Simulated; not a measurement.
# The substitutional impurity O_F in MgF2 (P4_2/mnm) at charge −1, part 2 of 2

Wanted: the geometry of O_F at charge −1 in MgF2 (P4_2/mnm), and the states that it brings. We take a cell of 72 host atoms with 1 F taken out and 1 O put in.

Plane-wave PAW DFT, PBEsol; relaxation and single points of a defect supercell at fixed charge in a uniform background.

So far: The structure; Relaxation, PBEsol.

## Step 3: Single point

Level of this step: plane-wave PAW DFT, PBEsol; single point of a charged defect supercell on the structure relaxed with PBEsol; PAW set soft_1.

The relaxed structure is kept and the sampling changed to a 2×2×2 shifted mesh. This run also reports how far each state near the gap is spread.

The sampling is now a 2×2×2 shifted mesh.

The input, qm1.point/input.yaml:

```yaml
crystal:
  checkpoint: "../qm1.relax.run"
  host: checkpoint
total_charge: -1
basis:
  ecutwfc: 420
  xc_grid: 2
hamiltonian:
  xc: pbesol
  pseudopotentials: { kind: paw, paw: { folder: soft_1 }, xc_functional: pbe }
kpoints:
  mp_grid: { grid: [2, 2, 2], shift: [0.5, 0.5, 0.5] }
scf:
  occupations: { method: fermi_dirac, width: 0.01 }
  max_iter: 100
output:
  forces: true
  eigenvalues: true
  charged_corrections:
    epsilon: [2.03, 2.03, 2.06]
    static_epsilon: [5.73, 5.73, 4.84]
    defect_position: [0.401731, 0.598269, 0.5]
  eigenstates: { localisation: true }
  populations: true
  band_densities: [{ bands: [v1, v1] }, { bands: [c1, c1] }]
  write_density: true
  write_potential: true
  volumetric_format: npy
checkpoint:
  read: "../qm1.relax.run"
  write: "../qm1.point.run"
  compress: false
  write_wavefunctions: false
  write_every: 100000
```

Command:

```bash
> dft run input.yaml --threads 4 --pin off --max-ram 15073MiB --backend cpu --events-out ev --progress --plain --runs-dir out
```

Numbers of over 12 decimals in the logs are rounded to 6 here.

Output:

```text
[...]
Warning: at least one further symmetry operation maps every atom of the structure, as the run holds it, onto an atom to within 2.49e-5 (fractional), and is not used: no operation is sought that the atoms, as the run holds them, miss by more than 2.00e-5, [...]
crystal.checkpoint: the structure is that of <dir>, a `relax` run, at its step 5: its result, under pbesol at a charge of -1 e; 72 atoms read, 0 with a starting moment; crystal.structure_sha256 for this input is
[...]
Crystal: 72 atoms, lattice volume = 791.292 Å³
Basis set: ecut = 420 eV, 15483 PW (Γ), exchange–correlation on 128×128×128 points (8 copies of the dense FFT grid, shifted against one another)
Bands: 360, of which v1, the nominal top of the filled ones, is band 288 counted from 1 (287 counted from 0)
Symmetry: 1 space group operations
[...]
k-points: 4 of 8 (time reversal used)
[...]
iter 1 solved again at ethr=3.77e-8 eV; its pass at ethr=3.10e-3 eV (dr2=2.17e-4 eV) is discarded
[...]
SCF iter   3: F=-84182.379359 eV  HF=-84182.379359 eV  |F-HF|=2.81e-8  |Δ(HF+E_count)|=   4.53e-7  Δρ=3.62e-6  dr2=5.99e-8  ethr=1.74e-11  ⟨swp⟩=12.8  Hψ=10296  notcnv=0
SCF 1 converged in 3 iterations: F = -84182.379359 eV  dr2 = 5.99e-8
[...]
SCF converged after 3 iterations
Free energy (F): -84182.379359 eV
[...]
Internal energy: -84182.379359 eV  (E = F + TS)
E sigma→0 (E₀):  -84182.379359 eV
Fermi energy:    7.713327 eV
[...]
--- Forces (eV/Å), atoms counted from 1 ---
  atom   1  Mg    -0.00018498    -0.00026614     0.00026133
  atom   2  Mg    -0.00047350     0.00026657     0.00007104
  [... 6 atoms left out ...]
  atom   9  F      0.00029055    -0.00030255    -0.00036934
  [... 5 atoms left out ...]
  atom  15  F      0.00060786     0.00002947    -0.00003220
  [... 9 atoms left out ...]
  atom  25  Mg    -0.00450804     0.00522105    -0.00003169
  [... 1 atom left out ...]
  atom  27  F      0.00078379    -0.00038952     0.00032090
  atom  28  O      0.00242279    -0.00332789     0.00004942
  [... 19 atoms left out ...]
  atom  48  F     -0.00025648     0.00059565    -0.00011217
  [... 13 atoms left out ...]
  atom  62  Mg    -0.00046534     0.00022550     0.00000824
  [... 2 atoms left out ...]
  atom  65  F     -0.00018765    -0.00014845     0.00041528
  [... 2 atoms left out ...]
  atom  68  Mg    -0.00028964     0.00066666    -0.00018619
  [... 2 atoms left out ...]
  atom  71  F      0.00032954    -0.00015279    -0.00015702
  [... 1 atom left out ...]
  max |Σ_I F_I| component: 2.18e-5 eV/Å
[...]
F Makov-Payne    = n/a  (the rows are of the electrons' constant alone; dft place-levels tells what screens the charge)
[...]
--- Band table (eV) ---
[...]
[... further k-points left out ...]
--- Löwdin populations: 72 sites ---
  site symbol       q [e]
     0     Mg      8.3466
     1     Mg      8.3467
  [... 6 atoms left out ...]
     8      F      7.7770
  [... 5 atoms left out ...]
    14      F      7.7770
  [... 9 atoms left out ...]
    24     Mg      8.3775
  [... 1 atom left out ...]
    26      F      7.7772
    27      O      7.4391
  [... 19 atoms left out ...]
    47      F      7.7797
  [... 13 atoms left out ...]
    61     Mg      8.3765
  [... 2 atoms left out ...]
    64      F      7.7770
  [... 2 atoms left out ...]
    67     Mg      8.3765
  [... 2 atoms left out ...]
    70      F      7.7770
  [... 1 atom left out ...]
  spilling = 0.004486 (of n_electrons = 576.000000)
--- Band densities, each state counted as filled ---
  window                                       electrons  max residual (eV)  cut levels
  bands: [v1, v1]                               2.000000             2.0e-9           0
  bands: [c1, c1]                               2.000000             2.7e-4           0
```

It took 56 s on 4 threads of Intel Xeon Platinum 8375C at 2.90GHz (Ice Lake), shared host; peak memory 4.9 GiB.

Reading the cycles: dr2 is the Hartree energy of the density residual (eV), the measure of convergence; HF is the Harris–Foulkes estimate of the energy, which meets the free energy F at convergence.

Under PBEsol at a 2×2×2 shifted mesh the largest force component on this structure is 0.01 eV/Å.

States next to the filling edge at the first k-point, on the run's own zero (eigenstates.tsv). The participation number counts the atoms that a state is spread over, of 72; bands count from 0.

```tsv
spin	band	energy (eV)	occupation	participation	largest share on	share
both	282	1.900	2.00	22.4	F30	0.10
both	283	1.976	2.00	7.7	F48	0.33
both	284	2.079	2.00	19.7	F48	0.18
both	285	4.711	2.00	1.7	O28	0.77
both	286	4.959	2.00	1.5	O28	0.80
both	287	5.751	2.00	1.4	O28	0.85
both	288	9.677	0.00	69.6	F40	0.02
both	289	10.895	0.00	57.0	F18	0.03
both	290	10.926	0.00	57.6	F42	0.03
both	291	11.005	0.00	66.2	F11	0.02
both	292	11.923	0.00	58.4	F18	0.03
```

Under PBEsol at the first k-point of a 2×2×2 shifted mesh, the highest filled state is spread over 1 of 72 atoms, and the lowest empty one, 3.93 eV above it, is spread over 70 of 72 atoms.

Valence electrons by atom (Löwdin), nearest atoms first, with the excess over far atoms of the same element, which can also hold differences between inequivalent host sites (the log counts sites from 0):

```tsv
atom	distance from the centre (Å)	electrons	excess
O28	0.02	7.439	-
Mg62	1.88	8.377	0.030
Mg68	1.88	8.377	0.030
Mg25	1.89	8.378	0.031
F48	2.65	7.780	0.002
F65	2.89	7.777	-0.001
F71	2.89	7.777	-0.001
F9	2.89	7.777	-0.001
```

Smooth density of the highest filled band in the ab plane at fractional z = 0.500, through the centre, with atoms of Mg and F and O within 0.45 Å of it.

Values in Å⁻³, 13 rows by 16 columns, each cell a mean:
```
0.0 0.0 0.0 0.0 0.0 0.0 0.0 0.0 0.0 0.0 0.0 0.0 0.0 0.0 0.0 0.0
0.0 0.0 0.0 0.0 0.0 0.0 0.0 0.0 0.0 0.0 0.0 0.0 0.0 0.0 0.0 0.0
0.0 0.0 0.0 0.0 0.0 0.0 0.0 0.0 0.0 0.0 0.0 0.0 0.0 0.0 0.0 0.0
0.0 0.0 0.0 0.0 0.0 0.0 0.1 0.1 0.0 0.0 0.0 0.0 0.0 0.0 0.0 0.0
0.0 0.0 0.0 0.0 0.0 0.1 1.1 1.0 0.1 0.0 0.0 0.0 0.0 0.0 0.0 0.0
0.0 0.0 0.0 0.0 0.1 0.8 1.6 0.3 0.1 0.0 0.0 0.0 0.0 0.0 0.0 0.0
0.0 0.0 0.0 0.0 0.0 0.1 0.2 0.0 0.0 0.0 0.0 0.0 0.0 0.0 0.0 0.0
0.0 0.0 0.0 0.0 0.0 0.0 0.0 0.0 0.0 0.0 0.0 0.0 0.0 0.0 0.0 0.0
0.0 0.0 0.0 0.0 0.0 0.0 0.0 0.0 0.0 0.0 0.0 0.0 0.0 0.0 0.0 0.0
0.0 0.0 0.0 0.0 0.0 0.0 0.0 0.0 0.0 0.0 0.0 0.0 0.0 0.0 0.0 0.0
0.0 0.0 0.0 0.0 0.0 0.0 0.0 0.0 0.0 0.0 0.0 0.0 0.0 0.0 0.0 0.0
0.0 0.0 0.0 0.0 0.0 0.0 0.0 0.0 0.0 0.0 0.0 0.0 0.0 0.0 0.0 0.0
0.0 0.0 0.0 0.0 0.0 0.0 0.0 0.0 0.0 0.0 0.0 0.0 0.0 0.0 0.0 0.0
```
Columns run along a (9.3 Å), rows up along b (9.3 Å). Atoms in or near the plane, at fractional coordinates: Mg at (0.25, 0.26), F at (0.40, 0.10), F at (0.10, 0.40), Mg at (0.26, 0.74), O at (0.40, 0.60), F at (0.10, 0.90), Mg at (0.75, 0.25), F at (0.90, 0.10), F at (0.60, 0.40), Mg at (0.74, 0.75), F at (0.90, 0.60), F at (0.60, 0.90).

Smooth density of the lowest empty band in the ab plane at fractional z = 0.500, through the centre, with atoms of Mg and F and O within 0.45 Å of it.

Ten steps, logarithmic in the rise over the least value, from '0' (0.02 × 1e-2 Å⁻³) to '9' (2.91 × 1e-2 Å⁻³), each cell a mean:
```
31331344444443143134554444
16983244555542598424555554
16983245555441598435555554
22541345554442144245565554
42223333444443223334455554
44444334333333445445445554
44555343011123445445444444
44555431024312345544432212
34555431268741344555415861
34554431379841344555417983
34444432257621334444415761
43333333112112223344432223
32431343322222022134444444
16873244444331377424555554
17983345544431489524555554
23651445555442266224555554
43234344455443211223455555
54555455455444444445545555
55555444343344455545444444
45556554322124555554432222
35555554258723455565525872
35555554269843555555417994
45555554236523555555414761
44334444321134433445432113
```
Columns run along a (9.3 Å), rows up along b (9.3 Å). Atoms in or near the plane, at fractional coordinates: Mg at (0.25, 0.26), F at (0.40, 0.10), F at (0.10, 0.40), Mg at (0.26, 0.74), O at (0.40, 0.60), F at (0.10, 0.90), Mg at (0.75, 0.25), F at (0.90, 0.10), F at (0.60, 0.40), Mg at (0.74, 0.75), F at (0.90, 0.60), F at (0.60, 0.90).

Electrostatic potential energy in the ab plane at fractional z = 0.500, through the centre, with atoms of Mg and F and O within 0.45 Å of it. With pseudopotentials it is smooth inside the atoms' cores, unlike the true potential.

Ten even steps from '_' (-61 eV) to '@' (11 eV), each cell a mean:
```
@@%%####@@@@@@@@@@@@@@@@@@@@%%**##@@@@@@@@@@@@@@@@@@
@@++----**@@@@@@@@@@@@@@@@@@++::--##@@@@@@@@@@@@@@@@
@@++::--**@@@@@@@@@@@@@@@@@@++::--**@@@@@@@@@@@@@@@@
@@%%++**%%%%%%%%%%@@@@@@@@@@%%++**%%%%##%%%%@@@@@@@@
@@@@@@@@%%**----**%%@@@@@@@@@@@@@@%%==::--##@@@@@@@@
@@@@@@@@%%::____--%%@@@@@@@@@@@@%%**..____++%%@@@@@@
@@@@@@@@%%--____--%%@@@@@@@@@@@@@@**..____**%%@@@@@@
@@@@@@@@%%##====##%%%%%%@@@@@@@@@@%%**==++%%%%%%%%@@
@@@@@@@@@@@@%%%%%%**==++%%@@@@@@@@@@%%%%%%%%++--==%%
@@@@@@@@@@@@@@@@%%++::==##@@@@@@@@@@@@@@@@%%==::--##
@@@@@@@@@@@@@@@@@@##++++%%@@@@@@@@@@@@@@@@@@**==++%%
@@@@@@@@@@@@@@@@@@@@@@@@@@@@@@@@@@@@@@@@@@@@@@%%%%@@
@@%%**##@@@@@@@@@@@@@@@@@@@@@@####@@@@@@@@@@@@@@@@@@
@@++----##@@@@@@@@@@@@@@@@@@**----**@@@@@@@@@@@@@@@@
@@++::--**@@@@@@@@@@@@@@@@@@++::--++@@@@@@@@@@@@@@@@
@@##++**%%%%####%%@@@@@@@@@@%%++++##%%####%%@@@@@@@@
@@@@@@@@%%==..::++%%@@@@@@@@@@@@@@%%++::::**%%@@@@@@
@@@@@@@@##..____--%%@@@@@@@@@@@@@@##..____==%%@@@@@@
@@@@@@@@%%--__..++%%@@@@@@@@@@@@@@##::____++%%@@@@@@
@@@@@@@@%%##****%%%%##%%@@@@@@@@@@%%##++++%%%%%%%%@@
@@@@@@@@@@@@%%@@%%++--==##@@@@@@@@@@@@%%%%%%++--==%%
@@@@@@@@@@@@@@@@%%==::--**@@@@@@@@@@@@@@@@%%==::--**
@@@@@@@@@@@@@@@@@@##==++%%@@@@@@@@@@@@@@@@@@**====%%
@@@@@@@@@@@@@@@@@@@@@@@@@@@@@@@@@@@@@@@@@@@@@@@@@@@@
```
Columns run along a (9.3 Å; values clipped at the 3rd and 97th percentile), rows up along b (9.3 Å). Atoms in or near the plane, at fractional coordinates: Mg at (0.25, 0.26), F at (0.40, 0.10), F at (0.10, 0.40), Mg at (0.26, 0.74), O at (0.40, 0.60), F at (0.10, 0.90), Mg at (0.75, 0.25), F at (0.90, 0.10), F at (0.60, 0.40), Mg at (0.74, 0.75), F at (0.90, 0.60), F at (0.60, 0.90).

From the caveats of place-levels on the PBEsol run of this state at a 2×2×2 shifted mesh, each cut to its opening words:

- charge −1: its displacements don't fall off away from the defect: farther atoms stand 0.022 Å off the host's places

## Step 4: Results

| Item | Value |
| --- | --- |
| charge | −1 |
| total moment | none, the run has no spin polarisation |
| energy gained in the first finished relaxation of this state as set up | 1.55 eV, from the randomly displaced start |
| largest displacement from the ideal sites | 0.12 Å |
| neighbours of O28 | Mg 1.87, Mg 1.89, Mg 1.89, F 2.67, F 2.90, F 2.90, F 2.90, F 2.90, F 2.92, F 2.92, F 2.92, F 2.92 Å |
| correction by place-levels, image charge and alignment (PBEsol) | 0.40 eV |
| move of O28 off its site | 0.01 Å |
| highest filled state at the first k-point | spread over 1 of 72 atoms |
| lowest empty state at the first k-point | 3.93 eV above it, spread over 70 of 72 atoms |

What this shows: At charge −1 the cell relaxes by 1.55 eV from its start (a figure that depends in part on that start) in its first finished relaxation; after the last one (PBEsol) atoms stand up to 0.12 Å from the ideal sites; at the first k-point the highest filled state is spread over 1 of 72 atoms and the lowest empty one lies 3.93 eV above it. place-levels (PBEsol) holds charge −1 at 0 μB, and puts (0/−1) at 3.17 eV above the valence top, with a gap of 6.89 eV. The energy fell by 1.549 eV from the randomly displaced start; against the sites as typed, Mg68 ends farthest off, by 0.12 Å, once the mean shift is taken out. Against a neutral run at the same places, place-levels reads the difference in charge as narrow (0.87 Å where it is widest against the cell, wide from 1.61 Å); the carrier so read can be that of either run. Limits: PBEsol makes the gap too small and tends to spread out bound carriers.

[Logs are printed without paths, hosts, clocks, repeated set-up lines and the standing remarks that a program may print on its own settings, such as how far it seeks lower states.]

[Hosts, paths, dates, database ids (printed as entryN), source tags and the programs' standing remarks are cut or masked in the printed files.]

[A defect's name tells the site on which it was built; relaxed atoms can leave that site.]

[For some hosts the program warned that the k-mesh of the response run may be too coarse for force constants and the static dielectric constant; such warnings are not shown here.]
